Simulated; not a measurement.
# The vacancy V_Si in SiC (F-43m) at charge −1

Aim: the structure, spin and electronic states of V_Si in SiC (F-43m) with charge −1. The model is a cell of 432 host atoms with 1 Si taken out.

Calculated with an electronic-structure code; plane-wave PAW DFT, PBEsol; relaxation and single points of a defect supercell at fixed charge in a uniform background.

## 1. Starting point

The cell holds 431 atoms: 215 Si and 216 C. Cell: a = 18.485 Å, b = 18.485 Å, c = 18.485 Å, α = 60.0°, β = 60.0°, γ = 60.0°. It derives from SiC (space group F-43m). Nearest the centre at fractional (0.500, 0.500, 0.500): C188 at 1.89 Å, C248 at 1.89 Å, C258 at 1.89 Å, C259 at 1.89 Å, Si187 at 3.08 Å, Si199 at 3.08 Å, Si330 at 3.08 Å, Si318 at 3.08 Å. The cell carries charge −1.

Known beforehand: the electronic dielectric constant, 7.06, and the static one, 10.44, computed on the host (DFPT, PBEsol).

The cell's shortest repeat is 18.5 Å.

The total moment is held at 3 μB.

## 2. Relaxing the atoms, PBEsol

Random displacements of about 0.04 Å break the site symmetry at the start, so that the relaxation can reach a distorted minimum if there is one. Forces are taken at the zone centre alone. The cell holds 1 electron more than the neutral one, with a uniform background that keeps it neutral on the whole. The moment is locked at 3 μB to get this spin state; other moments, where tried, are runs of their own.

qm1_M3.relax/input.yaml reads:

```yaml
crystal:
  lattice:
    - [0.0, 2.1784555, 2.1784555]
    - [2.1784555, 0.0, 2.1784555]
    - [2.1784555, 2.1784555, 0.0]
  atoms:
    - { symbol: Si, position: [0.0, 0.0, 0.0] }
    - { symbol: C, position: [0.25, 0.25, 0.25] }
  supercell: [6, 6, 6]
  defects: [{ vacancy: 258 }]
total_charge: -1
basis:
  ecutwfc: 420
  xc_grid: 2
hamiltonian:
  xc: pbesol
  pseudopotentials: { kind: paw, paw: { folder: soft_1 }, xc_functional: pbe }
kpoints:
  mp_grid: { grid: [1, 1, 1] }
magnetization:
  spin_polarized: true
  initial_magnetization: 3
  spin_locking: { lock_magnetization: hard }
scf:
  occupations: { method: fixed }
  max_iter: 100
output:
  forces: true
  charged_corrections:
    epsilon: 7.06
    static_epsilon: 10.44
    defect_position: [0.5, 0.5, 0.5]
relax:
  f_tol: 0.02
  max_steps: 60
  random_displacement: { amplitude: 0.04, seed: 8700 }
checkpoint:
  write: "../qm1_M3.relax.run"
  compress: false
  write_wavefunctions: true
  write_every: 100000
```

On the command line:

```bash
$ dft run input.yaml --threads 32 --pin off --max-ram 84787MiB --backend cuda --events-out ev --progress --plain --runs-dir out --max-vram 78GiB
```

Numbers of over 12 decimals in the logs are rounded to 6 here.

What it wrote:

```text
[... repeated set-up lines and file paths are left out, and long positions are rounded to six places ...]
Engine: dft, aarch64-unknown-linux-gnu
Pseudopotentials: kind: paw
Pseudopotential: Si, paw, valence charge 4, recommended cutoff 420 eV (normal), soft_1/Si.paw
Pseudopotential: C, paw, valence charge 4, recommended cutoff 420 eV (normal), soft_1/C.paw
Functional definition: PBEsol
  exchange = pbesol_x
  correlation = pbesol_c
[...]
Crystal: 431 atoms, lattice volume = 4466.114 Å³
Basis set: ecut = 420 eV, 87555 PW (Γ), exchange–correlation on 250×250×250 points (8 copies of the dense FFT grid, shifted against one another)
Bands: 1295, of which v1, the nominal top of the filled ones, is band 863 counted from 1 (862 counted from 0)
Symmetry: 1 space group operations
k-points: 1
Non-local potential: Si, projectors of the file, l = 0: 2, l = 1: 2, l = 2: 1
Non-local potential: C, projectors of the file, l = 0: 2, l = 1: 2, l = 2: 1
PAW form: soft (Blöchl's): semilocal exchange-correlation on the pseudo side does not see the compensation charge
PAW frozen core: Si, regenerated for the run's functional, and the local potential with it (the file was generated under x = pbe(κ = 0.804, μ = 0.219515), c = pbe(β = 0.066725))
PAW frozen core: C, regenerated for the run's functional, and the local potential with it (the file was generated under x = pbe(κ = 0.804, μ = 0.219515), c = pbe(β = 0.066725))
PAW one-centre angular grid: Si, 110 points (default); XC on 64 Gauss nodes
PAW one-centre angular grid: C, 110 points (default); XC on 64 Gauss nodes
Initial density: superposition of atomic densities (chi_scale 0.1, normalization cell)
Starting moments: Σ|m| = 3 μB on 431 of 431 sites
Initial wavefunctions: pseudopotential atomic-orbital guess
[...]
Functional: x = pbesol(κ = 0.804, μ = 0.123457), c = pbesol(β = 0.046)
SCF iter   1: F=—  HF=-187364.759758 eV  |Δ(HF+E_count)|=         —  Δρ=7.30e-2 (↑7.30e-2 ↓7.29e-2)  dr2=1.17e3  dr2_m=8.47e-1  M=3.000 μB ∫|m|=3.090 μB  Hψ=8674
preconditioner: auto → Resta (q_TF=auto, 2.328 Å⁻¹)  ε∞=4.2  [insulator: Δε(μ)=1.396 eV  Ē_g=12.906 eV  n_scr=940 (ndim 8)  ℏωp=23.1 eV  f_vac=0.000  ε∞_Penn≈4.2]
spin=Collinear: Resta preconditioning applied to the charge; magnetization (m = ρ↑ − ρ↓) channel mixes plain (no charge-response kernel on spin).
SCF iter   2: F=—  HF=-187101.199736 eV  |Δ(HF+E_count)|=    2.64e2  Δρ=4.08e-2 (↑4.08e-2 ↓4.07e-2)  dr2=3.53e2  dr2_m=3.93e-1  M=3.000 μB ∫|m|=3.068 μB  Hψ=4323
[...]
SCF iter   9: F=-186990.037006 eV  HF=-186990.037008 eV  |Δ(HF+E_count)|=   5.26e-6  Δρ=4.67e-6 (↑4.67e-6 ↓4.58e-6)  dr2=4.09e-6  dr2_m=1.62e-8  M=3.000 μB ∫|m|=3.217 μB  Hψ=6232
SCF 1 converged in 9 iterations: F = -186990.037006 eV  dr2 = 4.09e-6
  greatest PAW one-centre occupation: 0.682 electrons in one spin orbital (limit 2), on the C atom at site 247 (counted from 0), in its partial waves of l = 0
relax step   1: F+E_penalty+E_count = -186990.03700596 eV  Δ(F+E_penalty+E_count) = +0.000e0 eV  max|allowed force component| = 2.168e0 eV/Å  Δτ_max = 0.0000 Å  (9 SCF iters, dr2 threshold 1.00e-5 eV, accepted)
[... the SCF cycles and remarks between the steps are left out from here to the last step ...]
relax step   2: F+E_penalty+E_count = -186996.90309863 eV  Δ(F+E_penalty+E_count) = -6.866e0 eV  max|allowed force component| = 1.082e0 eV/Å  Δτ_max = 0.1243 Å  (6 SCF iters, dr2 threshold 1.00e-4 eV, accepted)
relax step   3: F+E_penalty+E_count = -186999.29166955 eV  Δ(F+E_penalty+E_count) = -2.389e0 eV  max|allowed force component| = 8.726e-2 eV/Å  Δτ_max = 0.0645 Å  (6 SCF iters, dr2 threshold 7.32e-5 eV, accepted)
relax step   4: F+E_penalty+E_count = -186999.29444999 eV  Δ(F+E_penalty+E_count) = -2.780e-3 eV  max|allowed force component| = 7.922e-3 eV/Å  Δτ_max = 0.0077 Å  (6 SCF iters, dr2 threshold 4.76e-7 eV, accepted)
[...]
iter 1 solved again at ethr=1.51e-12 eV; its pass at ethr=3.10e-3 eV (dr2=2.60e-8 eV) is discarded
SCF iter   1: F=—  HF=-186999.294450 eV  |Δ(HF+E_count)|=         —  Δρ=3.83e-7 (↑3.66e-7 ↓3.83e-7)  dr2=2.53e-8  dr2_m=7.25e-10  M=3.000 μB ∫|m|=3.224 μB  Hψ=7991
[...]
SCF iter   2: F=-186999.294450 eV  HF=-186999.294450 eV  |Δ(HF+E_count)|=   2.24e-9  Δρ=2.61e-7 (↑2.49e-7 ↓2.61e-7)  dr2=1.09e-8  dr2_m=4.15e-10  M=3.000 μB ∫|m|=3.224 μB  Hψ=4244
SCF 5 converged in 2 iterations: F = -186999.294450 eV  dr2 = 1.09e-8
relax step   5: F+E_penalty+E_count = -186999.29445000 eV  Δ(F+E_penalty+E_count) = -5.180e-9 eV  max|allowed force component| = 7.918e-3 eV/Å  Δτ_max = 0.0000 Å  (2 SCF iters, accepted)
[...]
NSCF: frozen V_eff on 1 k-points
the band table was solved once a step of the walk had ended and its energy, with any forces and stress, was formed, with the checks that follow a solve (14820 applications of the Hamiltonian). They found nothing against the state; [...]
SCF converged after 2 iterations
Magnetization: 3.0000 μB (864.0000 up, 861.0000 down)
Absolute magnetization: 3.2301 μB (∫|ρ↑−ρ↓|, with the PAW one-centre terms)
Spin contamination: 0.0142 ħ² per cell (⟨S²⟩ above its minimum at these occupations)
Per-site moments (μB) at R_I (Å): [(1.0913159976804495e-6, 0.778256), (1.2796435532460086e-6, 0.778297), (1.5100643762117107e-6, 0.778130), [... 6 left out ...]
Free energy (F): -186999.294450 eV
Harris-Foulkes:  -186999.294450 eV  (|F-HF|=3.49e-10)
Internal energy: -186999.294450 eV  (E = F + TS)
E sigma→0 (E₀):  -186999.294450 eV
Fermi energy:    9.946625 (↑ 9.946625, ↓ 9.366816) eV
--- Per-component energies (eV) ---
  E_band       = 5997.317912
  E_kinetic    = 28689.375470
  E_local      = -20739.555098  (includes V_loc(G=0)·N_el)
  E_nonlocal   = 9783.451732
  E_hartree    = 6851.893207
  E_xc         = -22584.225458
  E_vxc        = -23392.680678  (∫ρ·V_xc dr)
  E_paw        = -127786.931462  (= ΣΔE_a)
  E_vpaw       = -2047.069428  (= ΣTr[D̂ρ^β])
  E_aug_tail   = 0.010459  (compensation charges beyond the density's cutoff)
  E_ewald      = -61224.656557
  E_core_change = 11.343256  (= ΣΔE_core)
  E_smearing   = -0.000000  (= −TS)
  E_closure    = -0.000000  (closes the sum)
  E_deformation_potential = -18.018014  (in the stress; not in F)
  Σ components = -186999.294450   (vs F -186999.294450, Δ=0.00e0)
--- Forces (eV/Å), atoms counted from 1 ---
  atom   1  Si     0.00087447     0.00143820    -0.00017768
  atom   2  C     -0.00127651    -0.00207822    -0.00003815
  [... 4 atoms left out ...]
  [... 425 more lines of this table ...]
  max |Σ_I F_I| component: 1.51e-5 eV/Å
--- Charged-cell corrections in eV (Makov–Payne, q = -1.000 e, ε = 10.440) ---
  F (periodic)     = -186999.294450  (uncorrected; the corrections below are reported, never added to it)
  E_corr1          = +0.120953  (monopole, q²α_M/2εL)
  F Makov-Payne    = -186999.173497  (F + E_corr1; no measured alignment; for a localised charge, not one spread in a band: unchecked)
  no potential alignment in this run, which stands beside a crystal: run the host's input off dft write-host-input, and read the two finished runs by dft place-levels (neither reads a slab, a wire or a sheet, whose cell leaves a vacuum)
--- Band table (eV) ---
  k-point 0 ↑: bands = ["-6.0569", "-5.5390", "-5.5296", "-5.5295", "-5.5294", "-5.5147", "-5.5146", "-5.5145", "-5.4749", "-5.3425", [... rest cut ...]
  k-point 0 ↓: bands = ["-6.0537", "-5.5385", "-5.5277", "-5.5276", "-5.5275", "-5.5117", "-5.5116", "-5.5116", "-5.4698", "-5.3408", [... rest cut ...]
--- Relaxed structure (5 steps of the walk, 5 accepted, 0 SCFs on fresh bases) ---
  F+E_penalty+E_count = -186999.29445000 eV   max|allowed force component| = 7.918e-3 eV/Å
  atoms:
    - { symbol: Si, position: [3.905003664138462e-5, -6.471189281969425e-5, 7.051256783350548e-5] }
    - { symbol: C, position: [0.041709, 0.041604, 0.041744] }
    [... 4 atoms left out ...]
  [... 425 more lines of this table ...]
```

The job ended after 20 s (1 × NVIDIA GB200 with 32 threads of Arm Neoverse V2, shared host; peak memory 6.7 GiB; 83 s of CPU time).

The steps of the relaxation:

```tsv
step	energy less that of the first step (eV)	largest force component (eV/Å)
1	0.0000	2.1679
2	-6.8661	1.0822
3	-9.2547	0.0873
4	-9.2574	0.0079
5	-9.2574	0.0079
```

The atoms that moved most (Å, from the sites as typed, ahead of the random displacement):

```tsv
atom	dx	dy	dz	length
C188	0.092	-0.092	-0.092	0.159
C248	-0.092	0.091	-0.091	0.158
C259	0.091	0.091	0.091	0.158
C258	-0.091	-0.091	0.091	0.158
Si189	-0.011	0.005	0.011	0.016
Si257	0.011	0.011	-0.005	0.016
Si330	-0.005	-0.011	-0.011	0.016
Si270	-0.011	-0.005	-0.011	0.016
```

The largest force component ends at 0.0079 eV/Å, within the tolerance of 0.02 eV/Å. The energy fell by 9.26 eV, counted from the randomly displaced start.

Neighbours of the ideal centre at the end:

```tsv
atom	distance (Å)
C258	2.043
C188	2.045
C259	2.046
C248	2.046
Si268	3.065
Si257	3.065
Si199	3.065
Si187	3.065
Si328	3.066
Si270	3.066
Si189	3.066
Si247	3.066
Si330	3.067
Si318	3.067
Si260	3.067
Si249	3.067
```

## 3. Single point

qm1_M3.gamma/input.yaml reads:

```yaml
crystal:
  checkpoint: "../qm1_M3.relax.run"
  host: checkpoint
total_charge: -1
basis:
  ecutwfc: 420
  xc_grid: 2
hamiltonian:
  xc: pbesol
  pseudopotentials: { kind: paw, paw: { folder: soft_1 }, xc_functional: pbe }
kpoints:
  mp_grid: { grid: [1, 1, 1] }
magnetization:
  spin_polarized: true
  initial_magnetization: 3
  spin_locking: { lock_magnetization: hard }
scf:
  occupations: { method: fixed }
  max_iter: 100
output:
  forces: true
  charged_corrections:
    epsilon: 7.06
    static_epsilon: 10.44
    defect_position: [0.5, 0.5, 0.5]
  eigenvalues: true
checkpoint:
  read: "../qm1_M3.relax.run"
  write: "../qm1_M3.gamma.run"
  compress: false
  write_wavefunctions: false
  write_every: 100000
```

What it wrote:

```text
[...]
Warning: at least one further symmetry operation maps every atom of the structure, as the run holds it, onto an atom to within 2.59e-5 (fractional), and is not used: no operation is sought that the atoms, as the run holds them, miss by more than 2.00e-5, [...]
crystal.checkpoint: the structure is that of <dir>, a `relax` run, at its step 5: its result, under pbesol at a charge of -1 e; 431 atoms read, 0 with a starting moment; crystal.structure_sha256 for this input is
[...]
device memory: the entry about to start is reckoned to put 27.0 GiB on a device that reports 165.8 GiB free (of which the cap on the GPU budget leaves the run 78.0 GiB)
GPU FFT provider: cuFFT
GPU libraries: cuBLAS 13.8.1, cuFFT 12.4.0, cuSOLVER 12.3.2
GPU matrix products: emulated (plane waves: as basis.precision tells), large ones in fixed point in workspaces of 1.00 GiB
Crystal: 431 atoms, lattice volume = 4466.114 Å³
Basis set: ecut = 420 eV, 87555 PW (Γ), exchange–correlation on 250×250×250 points (8 copies of the dense FFT grid, shifted against one another)
Bands: 1295, of which v1, the nominal top of the filled ones, is band 863 counted from 1 (862 counted from 0)
Symmetry: 1 space group operations
[...]
k-points: 1
[...]
Starting moments: Σ|m| = 3 μB on 431 of 431 sites; this step starts from the density that it was given
[...]
GPU buffer pool allocated for 1953125 grid points (all kernels)
GPU transforms: local potential and band sums: pruned to the plane-wave sphere, on 125×125×125
[...]
SCF iter   1: F=—  HF=-186999.294450 eV  |Δ(HF+E_count)|=         —  Δρ=2.60e-7 (↑2.47e-7 ↓2.60e-7)  dr2=1.08e-8  dr2_m=4.19e-10  M=3.000 μB ∫|m|=3.224 μB  Hψ=5957
[...]
SCF iter   2: F=-186999.294450 eV  HF=-186999.294450 eV  |Δ(HF+E_count)|=  4.95e-10  Δρ=1.93e-7 (↑1.82e-7 ↓1.93e-7)  dr2=6.11e-9  dr2_m=2.44e-10  M=3.000 μB ∫|m|=3.224 μB  Hψ=3905
SCF 1 converged in 2 iterations: F = -186999.294450 eV  dr2 = 6.11e-9
[...]
SCF converged after 2 iterations
Magnetization: 3.0000 μB (864.0000 up, 861.0000 down)
Absolute magnetization: 3.2301 μB (∫|ρ↑−ρ↓|, with the PAW one-centre terms)
[...]
Per-site moments (μB) at R_I (Å): [(1.091193794539314e-6, 0.778256), (1.2791437923472507e-6, 0.778297), (1.5098293163766327e-6, 0.778130), [... 6 left out ...]
Free energy (F): -186999.294450 eV
[...]
Internal energy: -186999.294450 eV  (E = F + TS)
E sigma→0 (E₀):  -186999.294450 eV
Fermi energy:    9.946621 (↑ 9.946621, ↓ 9.366816) eV
[...]
--- Forces (eV/Å), atoms counted from 1 ---
  atom   1  Si     0.00087426     0.00143688    -0.00017806
  atom   2  C     -0.00127543    -0.00207617    -0.00003783
  [... 4 atoms left out ...]
  [... 425 more lines of this table ...]
  max |Σ_I F_I| component: 1.64e-5 eV/Å
--- Charged-cell corrections in eV (Makov–Payne, q = -1.000 e, ε = 7.060 of the electrons, 10.440 with the ions) ---
[...]
E_corr1          = +0.178860  (monopole, q²α_M/2εL)
  F Makov-Payne    = n/a  (the rows are of the electrons' constant alone; dft place-levels tells what screens the charge)
[...]
--- Band table (eV) ---
[...]
```

Elapsed: 5 s, on 1 × NVIDIA GB200 with 32 threads; peak memory 3.8 GiB; 16 s of CPU time.

The largest moments in the atoms' spheres: C188 0.32, C248 0.32, C259 0.32, C258 0.32, C128 0.03, C118 0.03 μB.

(Part 1 of 2 ends here.)

[Logs are printed without paths, hosts, clocks, repeated set-up lines and the standing remarks that a program may print on its own settings, such as how far it seeks lower states.]

[Hosts, paths, dates, database ids (printed as entryN), source tags and the programs' standing remarks are cut or masked in the printed files.]

[A defect's name tells the site on which it was built; relaxed atoms can leave that site.]

[For some hosts the program warned that the k-mesh of the response run may be too coarse for force constants and the static dielectric constant; such warnings are not shown here.]
